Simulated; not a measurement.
# P (Cmce, 4 atoms in the cell): energy less the reference against strain, fitted and tested on a withheld row

System: P (Cmce, 4 atoms in the cell), 4 P in the cell. From the study “P (Cmce, 4 atoms in the cell) under biaxial strain in the (001) plane, that of a and b”.

Method: DFT PBE+D3(BJ), scalar-relativistic, plane waves, PAW; PAW set soft_1. Settings shared by all rows: cutoff 420 eV. Only the zone centre was solved, so an instability at another wavevector cannot show here.

Stress is positive in compression; energies are extrapolated to zero smearing, and E0 is that at rest; imaginary frequencies occur in the series; the edges not held and the atoms are relaxed in each cell; all runs use 16×16×12 k points and Methfessel-Paxton smearing of 0.2 eV.

Computed values, one withheld:

```tsv
strain (%)	energy less the reference (meV/atom)
-4	?
-3	12.59
-2	5.42
-1	1.30
0	0.00
1	1.23
2	4.75
3	10.36
4	17.82
```

Q: Fit the rows given and predict the energy less the reference at strain = -4 %.

**Law.** Counted from rest, the energy starts with the square of the strain, and a cubic term holds the first anharmonic part. In symbols, E = c2 x² + c3 x³, x in %, with energy less the reference in meV/atom.

**Fit.** Least squares on 7 rows gives c2 = 1.2756 and c3 = -0.040701.

```tsv
strain (%)	computed	fit	computed − fit
-3	12.59	12.579	0.011
-2	5.42	5.428	-0.008
-1	1.30	1.316	-0.016
1	1.23	1.235	-0.005
2	4.75	4.777	-0.027
3	10.36	10.381	-0.021
4	17.82	17.805	0.015
```

The cubic term is negative, so stretching costs less than compression of the same size.

**Prediction.** At strain = -4 % the law predicts 23.014 meV/atom. The computed value is 22.96 meV/atom, 0.054 below the prediction. The row lies beyond the fitted rows, so this is an extrapolation. The miss is 3.3 times the rms residual of the fit, 0.016.

Wall times in the study that this comes from, which may hold more runs than are used here (PBE+D3(BJ), P, 4 atoms, cutoff 420 eV), all on 8 threads of Arm Neoverse V1, shared host:

| run | k-mesh | runs | wall time |
| --- | --- | --- | --- |
| cell relaxation | 12×12×8 | 1 | 18 s |
| cell relaxation | 14×14×10 | 1 | 11 s |
| cell relaxation | 16×16×12 | 9 | 19 to 24 s each |
| DFPT phonons | 16×16×12 | 9 | 46 to 50 s each |

[Logs are printed without paths, hosts, clocks, repeated set-up lines and the standing remarks that a program may print on its own settings, such as how far it seeks lower states.]

[Hosts, paths, dates, database ids (printed as entryN), source tags and the programs' standing remarks are cut or masked in the printed files.]
